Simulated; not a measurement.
## Nb_C (0) in a 128-atom cell of C (Fd-3m)

Aim: the structure, spin and electronic states of Nb_C in C (Fd-3m) with charge 0. The model is a cell of 128 host atoms with 1 C taken out and 1 Nb put in.

Method: plane-wave PAW DFT, PBEsol; relaxation and single points of a defect supercell.

### Step 1. The starting structure

The cell holds 128 atoms: 127 C and 1 Nb. Cell: a = 10.052 Å, b = 10.052 Å, c = 10.052 Å, α = 60.0°, β = 60.0°, γ = 60.0°. It derives from C (space group Fd-3m). Nearest the centre at fractional (0.500, 0.500, 0.500): Nb85 at 0.00 Å, C86 at 1.54 Å, C54 at 1.54 Å, C78 at 1.54 Å, C84 at 1.54 Å, C53 at 2.51 Å, C55 at 2.51 Å, C83 at 2.51 Å.

Known beforehand: the electronic dielectric constant, 5.87, and the static one, 5.87, from a response run on this crystal (DFPT, PBEsol) at that run's own cell.

The cell's shortest repeat is 10.1 Å.

The total moment is held at 1 μB.

### Step 2. Geometry, PBEsol

Random displacements of about 0.05 Å break the site symmetry at the start, so that the relaxation can reach a distorted minimum if there is one. Forces are taken at one point at (¼, ¼, ¼). The electron count is odd, so at least one spin is unpaired; this run locks the moment at 1 μB.

q0_M1.relax/input.yaml

```yaml
crystal:
  lattice:
    - [0.0, 7.10752372, 7.10752372]
    - [7.10752372, 0.0, 7.10752372]
    - [7.10752372, 7.10752372, 0.0]
  atoms:
    - { symbol: C, position: [0.0, 0.0, 0.0] }
    - { symbol: C, position: [0.0625, 0.0625, 0.0625] }
[... 19 atom lines left out ...]
    - { symbol: C, position: [0.0625, 0.5625, 0.5625] }
[... 1 atom line left out ...]
    - { symbol: C, position: [0.0625, 0.5625, 0.8125] }
[... 21 atom lines left out ...]
    - { symbol: C, position: [0.3125, 0.3125, 0.5625] }
    - { symbol: C, position: [0.25, 0.25, 0.75] }
    - { symbol: C, position: [0.3125, 0.3125, 0.8125] }
[... 3 atom lines left out ...]
    - { symbol: C, position: [0.3125, 0.5625, 0.3125] }
    - { symbol: C, position: [0.25, 0.5, 0.5] }
    - { symbol: C, position: [0.3125, 0.5625, 0.5625] }
    - { symbol: C, position: [0.25, 0.5, 0.75] }
    - { symbol: C, position: [0.3125, 0.5625, 0.8125] }
[... 2 atom lines left out ...]
    - { symbol: C, position: [0.25, 0.75, 0.25] }
    - { symbol: C, position: [0.3125, 0.8125, 0.3125] }
    - { symbol: C, position: [0.25, 0.75, 0.5] }
    - { symbol: C, position: [0.3125, 0.8125, 0.5625] }
    - { symbol: C, position: [0.25, 0.75, 0.75] }
[... 6 atom lines left out ...]
    - { symbol: C, position: [0.5625, 0.0625, 0.5625] }
[... 1 atom line left out ...]
    - { symbol: C, position: [0.5625, 0.0625, 0.8125] }
[... 3 atom lines left out ...]
    - { symbol: C, position: [0.5625, 0.3125, 0.3125] }
    - { symbol: C, position: [0.5, 0.25, 0.5] }
    - { symbol: C, position: [0.5625, 0.3125, 0.5625] }
    - { symbol: C, position: [0.5, 0.25, 0.75] }
    - { symbol: C, position: [0.5625, 0.3125, 0.8125] }
[... 1 atom line left out ...]
    - { symbol: C, position: [0.5625, 0.5625, 0.0625] }
    - { symbol: C, position: [0.5, 0.5, 0.25] }
    - { symbol: C, position: [0.5625, 0.5625, 0.3125] }
    - { symbol: Nb, position: [0.5, 0.5, 0.5] }
    - { symbol: C, position: [0.5625, 0.5625, 0.5625] }
    - { symbol: C, position: [0.5, 0.5, 0.75] }
    - { symbol: C, position: [0.5625, 0.5625, 0.8125] }
[... 1 atom line left out ...]
    - { symbol: C, position: [0.5625, 0.8125, 0.0625] }
    - { symbol: C, position: [0.5, 0.75, 0.25] }
    - { symbol: C, position: [0.5625, 0.8125, 0.3125] }
    - { symbol: C, position: [0.5, 0.75, 0.5] }
    - { symbol: C, position: [0.5625, 0.8125, 0.5625] }
[... 7 atom lines left out ...]
    - { symbol: C, position: [0.8125, 0.0625, 0.5625] }
[... 4 atom lines left out ...]
    - { symbol: C, position: [0.75, 0.25, 0.25] }
    - { symbol: C, position: [0.8125, 0.3125, 0.3125] }
    - { symbol: C, position: [0.75, 0.25, 0.5] }
    - { symbol: C, position: [0.8125, 0.3125, 0.5625] }
    - { symbol: C, position: [0.75, 0.25, 0.75] }
[... 2 atom lines left out ...]
    - { symbol: C, position: [0.8125, 0.5625, 0.0625] }
    - { symbol: C, position: [0.75, 0.5, 0.25] }
    - { symbol: C, position: [0.8125, 0.5625, 0.3125] }
    - { symbol: C, position: [0.75, 0.5, 0.5] }
[... 5 atom lines left out ...]
    - { symbol: C, position: [0.75, 0.75, 0.25] }
[... 4 atom lines left out ...]
    - { symbol: C, position: [0.8125, 0.8125, 0.8125] }
  host:
    repeats: [4, 4, 4]
    atoms:
      - { symbol: C, position: [0.0, 0.0, 0.0] }
      - { symbol: C, position: [0.25, 0.25, 0.25] }
basis:
  ecutwfc: 420
  xc_grid: 2
hamiltonian:
  xc: pbesol
  pseudopotentials: { kind: paw, paw: { folder: soft_1 }, xc_functional: pbe }
kpoints:
  mp_grid: { grid: [1, 1, 1], shift: [0.25, 0.25, 0.25] }
magnetization:
  spin_polarized: true
  initial_magnetization: 1
  spin_locking: { lock_magnetization: hard }
scf:
  occupations: { method: fixed }
  max_iter: 60
output:
  forces: true
  charged_corrections:
    epsilon: 5.87
    static_epsilon: 5.87
    defect_position: [0.5, 0.5, 0.5]
relax:
  f_tol: 0.02
  max_steps: 80
  random_displacement: { amplitude: 0.05, seed: 8262 }
checkpoint:
  write: "../q0_M1.relax.run"
  compress: false
  write_wavefunctions: true
  write_every: 100000
```

On the command line:

```console
$ dft run input.yaml --threads 4 --pin off --max-ram 15073MiB --backend cpu --events-out ev --progress --plain --runs-dir out
```

Numbers of over 12 decimals in the logs are rounded to 6 here.

What it wrote:

```text
[... repeated set-up lines and file paths are left out, and long positions are rounded to six places ...]
Engine: dft, x86_64-unknown-linux-gnu
Pseudopotentials: kind: paw
Pseudopotential: C, paw, valence charge 4, recommended cutoff 420 eV (normal), soft_1/C.paw
Pseudopotential: Nb, paw, valence charge 13, recommended cutoff 420 eV (normal), soft_1/Nb.paw
Functional definition: PBEsol
  exchange = pbesol_x
  correlation = pbesol_c
Crystal: 128 atoms, lattice volume = 718.100 Å³
Basis set: ecut = 420 eV, 14163 PW (Γ), exchange–correlation on 144×144×144 points (8 copies of the dense FFT grid, shifted against one another)
Bands: 389, of which v1, the nominal top of the filled ones, is band 261 counted from 1 (260 counted from 0)
Symmetry: 1 space group operations
k-points: 1
Non-local potential: C, projectors of the file, l = 0: 2, l = 1: 2, l = 2: 1
Non-local potential: Nb, projectors of the file, l = 0: 3, l = 1: 2, l = 2: 2, l = 3: 1
PAW form: soft (Blöchl's): semilocal exchange-correlation on the pseudo side does not see the compensation charge
PAW frozen core: C, regenerated for the run's functional, and the local potential with it (the file was generated under x = pbe(κ = 0.804, μ = 0.219515), c = pbe(β = 0.066725))
PAW frozen core: Nb, regenerated for the run's functional, and the local potential with it (the file was generated under x = pbe(κ = 0.804, μ = 0.219515), c = pbe(β = 0.066725))
PAW one-centre angular grid: C, 110 points (default); XC on 64 Gauss nodes
PAW one-centre angular grid: Nb, 590 points (default); XC on 64 Gauss nodes
Initial density: superposition of atomic densities (chi_scale 0.1, normalization cell, long waves kept (reshape's long-wave potential 0.31 eV rms))
Starting moments: Σ|m| = 1 μB on 128 of 128 sites
Initial wavefunctions: pseudopotential atomic-orbital guess
Functional: x = pbesol(κ = 0.804, μ = 0.123457), c = pbesol(β = 0.046)
SCF iter   1: F=—  HF=-35836.673411 eV  |F-HF|=—  |Δ(HF+E_count)|=         —  Δρ=7.61e-2 (↑7.61e-2 ↓7.56e-2)  dr2=2.26e2  dr2_m=8.19e-3  M=1.000 μB ∫|m|=1.001 μB  β_m=0.30  ethr=3.10e-3  ⟨swp⟩=5.0  Hψ=2630  notcnv=0  defer=252
preconditioner: auto → Resta (q_TF=auto, 2.586 Å⁻¹)  ε∞=4.4  [insulator: Δε(μ)=0.119 eV  Ē_g=17.075 eV  n_scr=180 (ndim 8)  ℏωp=31.4 eV  f_vac=0.000  ε∞_Penn≈4.4]
spin=Collinear: Resta preconditioning applied to the charge; magnetization (m = ρ↑ − ρ↓) channel mixes plain (no charge-response kernel on spin).
SCF iter   2: F=—  HF=-35803.395756 eV  |F-HF|=—  |Δ(HF+E_count)|=    3.33e1  Δρ=5.33e-2 (↑5.30e-2 ↓5.33e-2)  dr2=6.14e1  dr2_m=1.21e-1  M=1.000 μB ∫|m|=1.016 μB  β_m=0.47  ethr=3.10e-3  ⟨swp⟩=4.0  Hψ=1330  notcnv=0  defer=251
SCF iter   3: F=—  HF=-35784.390761 eV  |F-HF|=—  |Δ(HF+E_count)|=    1.90e1  Δρ=2.22e-2 (↑2.22e-2 ↓2.08e-2)  dr2=1.23e1  dr2_m=8.33e-2  M=1.000 μB ∫|m|=1.065 μB  β_m=0.55  ethr=3.10e-3  ⟨swp⟩=2.0  Hψ=1328  notcnv=0  defer=248
SCF iter   4: F=—  HF=-35780.713428 eV  |F-HF|=—  |Δ(HF+E_count)|=    3.68e0  Δρ=7.74e-3 (↑7.74e-3 ↓4.62e-3)  dr2=9.80e-1  dr2_m=6.99e-2  M=1.000 μB ∫|m|=1.125 μB  β_m=0.54  ethr=2.36e-3  ⟨swp⟩=3.5  Hψ=1194  notcnv=0  defer=251
SCF iter   5: F=—  HF=-35780.639853 eV  |F-HF|=—  |Δ(HF+E_count)|=   7.36e-2  Δρ=3.22e-3 (↑3.22e-3 ↓2.88e-3)  dr2=2.16e-1  dr2_m=1.06e-2  M=1.000 μB ∫|m|=1.121 μB  β_m=0.76  ethr=1.88e-4  ⟨swp⟩=2.5  Hψ=1059  notcnv=0  defer=253
SCF iter   6: F=—  HF=-35780.656649 eV  |F-HF|=—  |Δ(HF+E_count)|=   1.68e-2  Δρ=8.36e-4 (↑8.36e-4 ↓7.53e-4)  dr2=1.22e-2  dr2_m=5.03e-4  M=1.000 μB ∫|m|=1.119 μB  β_m=0.77  ethr=4.15e-5  ⟨swp⟩=3.0  Hψ=1066  notcnv=0  defer=253
SCF iter   7: F=—  HF=-35780.657742 eV  |F-HF|=—  |Δ(HF+E_count)|=   1.09e-3  Δρ=7.32e-4 (↑7.32e-4 ↓1.62e-4)  dr2=3.11e-3  dr2_m=7.87e-4  M=1.000 μB ∫|m|=1.118 μB  β_m=0.81  ethr=2.34e-6  ⟨swp⟩=2.5  Hψ=1190  notcnv=0  defer=253
SCF iter   8: F=—  HF=-35780.656867 eV  |F-HF|=—  |Δ(HF+E_count)|=   8.75e-4  Δρ=1.29e-4 (↑1.29e-4 ↓5.31e-5)  dr2=1.44e-4  dr2_m=2.29e-5  M=1.000 μB ∫|m|=1.117 μB  β_m=0.84  ethr=5.96e-7  ⟨swp⟩=2.0  Hψ=1180  notcnv=0  defer=253
SCF iter   9: F=—  HF=-35780.656858 eV  |F-HF|=—  |Δ(HF+E_count)|=   9.05e-6  Δρ=4.24e-5 (↑4.24e-5 ↓1.30e-5)  dr2=1.14e-5  dr2_m=3.07e-6  M=1.000 μB ∫|m|=1.117 μB  β_m=0.92  ethr=2.76e-8  ⟨swp⟩=2.0  Hψ=1057  notcnv=0  defer=253
SCF iter  10: F=—  HF=-35780.656858 eV  |F-HF|=—  |Δ(HF+E_count)|=   7.08e-7  Δρ=7.18e-6 (↑7.18e-6 ↓4.40e-6)  dr2=7.30e-7  dr2_m=6.75e-8  M=1.000 μB ∫|m|=1.116 μB  β_m=0.86  ethr=1.92e-9  ⟨swp⟩=3.5  Hψ=1837  notcnv=0
SCF iter  11: F=-35780.656858 eV  HF=-35780.656858 eV  |F-HF|=2.06e-8  |Δ(HF+E_count)|=   9.11e-8  Δρ=2.19e-6 (↑2.19e-6 ↓1.16e-6)  dr2=4.91e-8  dr2_m=8.55e-9  M=1.000 μB ∫|m|=1.116 μB  ethr=1.40e-10  ⟨swp⟩=2.5  Hψ=1308  notcnv=0
SCF 1 converged in 11 iterations: F = -35780.656858 eV  dr2 = 4.91e-8
  greatest PAW one-centre occupation: 0.998 electrons in one spin orbital (limit 2), on the Nb atom at site 84 (counted from 0), in its partial waves of l = 0
relax step   1: F+E_penalty+E_count = -35780.65685827 eV  Δ(F+E_penalty+E_count) = +0.000e0 eV  max|allowed force component| = 2.003e1 eV/Å  Δτ_max = 0.0000 Å  (11 SCF iters, dr2 threshold 1.00e-5 eV, accepted)
[... the SCF cycles and remarks between the steps are left out from here to the last step ...]
relax step   2: F+E_penalty+E_count = -35799.66323239 eV  Δ(F+E_penalty+E_count) = -1.901e1 eV  max|allowed force component| = 8.320e0 eV/Å  Δτ_max = 0.1953 Å  (11 SCF iters, dr2 threshold 1.00e-4 eV, accepted)
relax step   3: F+E_penalty+E_count = -35805.08632339 eV  Δ(F+E_penalty+E_count) = -5.423e0 eV  max|allowed force component| = 7.686e-1 eV/Å  Δτ_max = 0.2000 Å  (7 SCF iters, dr2 threshold 1.00e-4 eV, accepted)
relax step   4: F+E_penalty+E_count = -35804.99552445 eV  Δ(F+E_penalty+E_count) = +9.080e-2 eV  max|allowed force component| = 1.134e0 eV/Å  Δτ_max = 0.1417 Å  (6 SCF iters, dr2 threshold 3.69e-5 eV, rejected (line search))
relax step   5: F+E_penalty+E_count = -35805.15410021 eV  Δ(F+E_penalty+E_count) = -6.778e-2 eV  max|allowed force component| = 1.061e-1 eV/Å  Δτ_max = 0.0609 Å  (9 SCF iters, accepted)
relax step   6: F+E_penalty+E_count = -35805.15550316 eV  Δ(F+E_penalty+E_count) = -1.403e-3 eV  max|allowed force component| = 4.824e-2 eV/Å  Δτ_max = 0.0082 Å  (6 SCF iters, dr2 threshold 7.04e-7 eV, accepted)
relax step   7: F+E_penalty+E_count = -35805.15592772 eV  Δ(F+E_penalty+E_count) = -4.246e-4 eV  max|allowed force component| = 2.690e-2 eV/Å  Δτ_max = 0.0043 Å  (6 SCF iters, accepted)
SCF iter   1: F=—  HF=-35805.157009 eV  |F-HF|=—  |Δ(HF+E_count)|=         —  Δρ=2.49e-4 (↑2.46e-4 ↓2.49e-4)  dr2=7.95e-4  dr2_m=8.19e-5  M=1.000 μB ∫|m|=1.127 μB  β_m=0.30  ethr=1.63e-6  ⟨swp⟩=5.0  Hψ=1480  notcnv=0  defer=253
SCF iter   2: F=—  HF=-35805.156929 eV  |F-HF|=—  |Δ(HF+E_count)|=   7.96e-5  Δρ=1.69e-4 (↑1.66e-4 ↓1.69e-4)  dr2=2.86e-4  dr2_m=4.25e-5  M=1.000 μB ∫|m|=1.127 μB  β_m=0.55  ethr=1.53e-7  ⟨swp⟩=2.0  Hψ=1310  notcnv=0  defer=247
SCF iter   3: F=—  HF=-35805.156933 eV  |F-HF|=—  |Δ(HF+E_count)|=   3.53e-6  Δρ=3.45e-5 (↑3.45e-5 ↓3.23e-5)  dr2=7.99e-6  dr2_m=2.55e-6  M=1.000 μB ∫|m|=1.127 μB  β_m=0.70  ethr=5.50e-8  ⟨swp⟩=3.0  Hψ=1061  notcnv=0  defer=242
SCF iter   4: F=—  HF=-35805.156191 eV  |F-HF|=—  |Δ(HF+E_count)|=   7.42e-4  Δρ=4.08e-6 (↑4.08e-6 ↓3.78e-6)  dr2=2.46e-7  dr2_m=2.41e-8  M=1.000 μB ∫|m|=1.127 μB  β_m=0.72  ethr=1.53e-9  ⟨swp⟩=2.5  Hψ=1058  notcnv=0  defer=242
iter 5 did not close the SCF: its close was put off for a magnetic moment that had not settled (scf_convergence_deferred on its scf_iter line)
SCF iter   5: F=-35805.156191 eV  HF=-35805.156191 eV  |F-HF|=1.45e-8  |Δ(HF+E_count)|=   2.37e-8  Δρ=2.27e-6 (↑2.27e-6 ↓1.33e-6)  dr2=5.01e-8  dr2_m=7.22e-9  M=1.000 μB ∫|m|=1.127 μB  β_m=0.77  ethr=1.92e-11  ⟨swp⟩=4.0  Hψ=1843  notcnv=0
SCF iter   6: F=-35805.156191 eV  HF=-35805.156191 eV  |F-HF|=5.09e-11  |Δ(HF+E_count)|=   1.38e-9  Δρ=3.14e-7 (↑3.14e-7 ↓3.09e-7)  dr2=1.52e-9  dr2_m=7.27e-11  M=1.000 μB ∫|m|=1.127 μB  ethr=9.62e-12  ⟨swp⟩=2.0  Hψ=1849  notcnv=0
SCF 8 converged in 6 iterations: F = -35805.156191 eV  dr2 = 1.52e-9
relax step   8: F+E_penalty+E_count = -35805.15619066 eV  Δ(F+E_penalty+E_count) = -2.629e-4 eV  max|allowed force component| = 1.193e-2 eV/Å  Δτ_max = 0.0066 Å  (6 SCF iters, accepted)
NSCF: frozen V_eff on 1 k-points
the band table was solved once a step of the walk had ended and its energy, with any forces and stress, was formed, with the checks that follow a solve (3672 applications of the Hamiltonian). They found nothing against the state; [...]
SCF converged after 6 iterations
Stability checked in part: among states of this total moment the steps that led to this state did not find it unstable. No probe was made; neither looks for a lower state of another moment (fixed_total_moment; see scf.lower_state_search)
Magnetization: 1.0000 μB (261.0000 up, 260.0000 down)
Absolute magnetization: 1.1266 μB (∫|ρ↑−ρ↓|, with the PAW one-centre terms)
Spin contamination: 0.0027 ħ² per cell (⟨S²⟩ above its minimum at these occupations)
Per-site moments (μB) at R_I (Å): [(-1.5689794959078016e-6, 0.634220), (-3.568760405572835e-5, 0.633867), (6.668203540042327e-5, 0.633431), [... 125 left out ...]
Free energy (F): -35805.156191 eV
Harris-Foulkes:  -35805.156191 eV  (|F-HF|=5.09e-11)
Internal energy: -35805.156191 eV  (E = F + TS)
E sigma→0 (E₀):  -35805.156191 eV
Fermi energy:    16.057275 (↑ 16.057275, ↓ 13.876147) eV
--- Per-component energies (eV) ---
  E_band       = 2336.549818
  E_kinetic    = 11892.123736
  E_local      = -7654.644110  (includes V_loc(G=0)·N_el)
  E_nonlocal   = 3026.401294
  E_hartree    = 1944.406036
  E_xc         = -6211.756817
  E_vxc        = -7693.294937  (∫ρ·V_xc dr)
  E_paw        = -15237.790478  (= ΣΔE_a)
  E_vpaw       = -1122.851189  (= ΣTr[D̂ρ^β])
  E_aug_tail   = 0.002648  (compensation charges beyond the density's cutoff)
  E_ewald      = -23566.766971
  E_core_change = 2.868471  (= ΣΔE_core)
  E_smearing   = -0.000000  (= −TS)
  E_closure    = 0.000000  (closes the sum)
  Σ components = -35805.156191   (vs F -35805.156191, Δ=0.00e0)
--- Forces (eV/Å), atoms counted from 1 ---
  atom   1  C      0.00001029    -0.00037208     0.00019137
  atom   2  C     -0.00065536     0.00068836    -0.00012380
  [... 50 atoms left out ...]
  atom  53  C      0.00003501    -0.00216763    -0.00203496
  atom  54  C     -0.00238341     0.00557171     0.00644232
  atom  55  C      0.00128632    -0.00187924    -0.00185457
  [... 5 atoms left out ...]
  atom  61  C      0.00097810    -0.00045831     0.00154951
  [... 16 atoms left out ...]
  atom  78  C      0.00475097     0.00445865     0.00370160
  atom  79  C     -0.00461200     0.00055023    -0.00318423
  [... 4 atoms left out ...]
  atom  84  C      0.00990339     0.00500018     0.00431300
  atom  85  Nb    -0.00761053    -0.00065362    -0.01192824
  atom  86  C      0.00233585    -0.01128911     0.01187071
  atom  87  C     -0.00167374    -0.00053279    -0.00764238
  [... 41 atoms left out ...]
  max |Σ_I F_I| component: 1.61e-5 eV/Å
--- Band table (eV) ---
  k-point 0 ↑: bands = ["-38.8765", "-15.8437", "-15.6768", "-15.6020", [... 381 left out ...] "24.7405", "24.7421", "24.7967", "24.8124"]
  k-point 0 ↓: bands = ["-38.4683", "-15.6862", "-15.0761", "-15.0040", [... 381 left out ...] "24.7436", "24.7501", "24.8032", "24.8218"]
--- Relaxed structure (8 steps of the walk, 7 accepted, 0 SCFs on fresh bases) ---
  F+E_penalty+E_count = -35805.15619066 eV   max|allowed force component| = 1.193e-2 eV/Å
  atoms:
    - { symbol: C, position: [-9.538715342462008e-5, 0.000297, -0.000497] }
    - { symbol: C, position: [0.062333, 0.063039, 0.061927] }
    [... 50 atoms left out ...]
    - { symbol: C, position: [0.240711, 0.503020, 0.500743] }
    - { symbol: C, position: [0.267446, 0.578799, 0.576929] }
    - { symbol: C, position: [0.243606, 0.501401, 0.753795] }
    [... 5 atoms left out ...]
    - { symbol: C, position: [0.241536, 0.755888, 0.500507] }
    [... 16 atoms left out ...]
    - { symbol: C, position: [0.579101, 0.270402, 0.578687] }
    - { symbol: C, position: [0.501860, 0.242521, 0.755696] }
    [... 4 atoms left out ...]
    - { symbol: C, position: [0.577328, 0.578771, 0.266992] }
    - { symbol: Nb, position: [0.495557, 0.498605, 0.495081] }
    - { symbol: C, position: [0.575557, 0.571625, 0.575236] }
    - { symbol: C, position: [0.501772, 0.500528, 0.754204] }
    [... 41 atoms left out ...]
```

Elapsed: 2.8 min, on 4 threads of Intel Xeon 6975P-C (Granite Rapids), shared host; peak memory 3.4 GiB.

The steps of the relaxation:

```
step  energy less that of the first step (eV)  largest force component (eV/Å)
   1                                   0.0000                         20.0264
   2                                 -19.0064                          8.3197
   3                                 -24.4295                          0.7686
   4                                 -24.3387                          1.1345
   5                                 -24.4972                          0.1061
   6                                 -24.4986                          0.0482
   7                                 -24.4991                          0.0269
   8                                 -24.4993                          0.0119
```

Relaxation step 4 was tried and not accepted.

The atoms that moved most (Å, from the sites as typed, ahead of the random displacement, the mean shift of all atoms taken out):

```
atom      dx      dy      dz  length
 C84  -0.206  -0.213   0.220   0.369
 C54   0.220  -0.213  -0.206   0.369
 C78  -0.183   0.238  -0.183   0.351
 C86   0.157   0.188   0.156   0.291
Nb85  -0.043  -0.062  -0.043   0.087
 C83  -0.046  -0.057   0.028   0.078
 C53   0.028  -0.056  -0.046   0.078
 C61   0.047  -0.052  -0.020   0.073
```

The largest force component ends at 0.0119 eV/Å, within the tolerance of 0.02 eV/Å. The energy fell by 24.50 eV, counted from the randomly displaced start.

Neighbours of Nb85 at the end:

```
atom  distance (Å)
 C84         1.874
 C54         1.874
 C78         1.877
 C86         1.914
 C77         2.487
 C53         2.512
 C83         2.512
C115         2.567
 C55         2.568
 C91         2.570
 C61         2.571
C109         2.598
 C79         2.598
 C93         2.603
```

[end of part 1 of 2]

[Logs are printed without paths, hosts, clocks, repeated set-up lines and the standing remarks that a program may print on its own settings, such as how far it seeks lower states.]

[Hosts, paths, dates, database ids (printed as entryN), source tags and the programs' standing remarks are cut or masked in the printed files.]

[A defect's name tells the site on which it was built; relaxed atoms can leave that site.]

[For some hosts the program warned that the k-mesh of the response run may be too coarse for force constants and the static dielectric constant; such warnings are not shown here.]
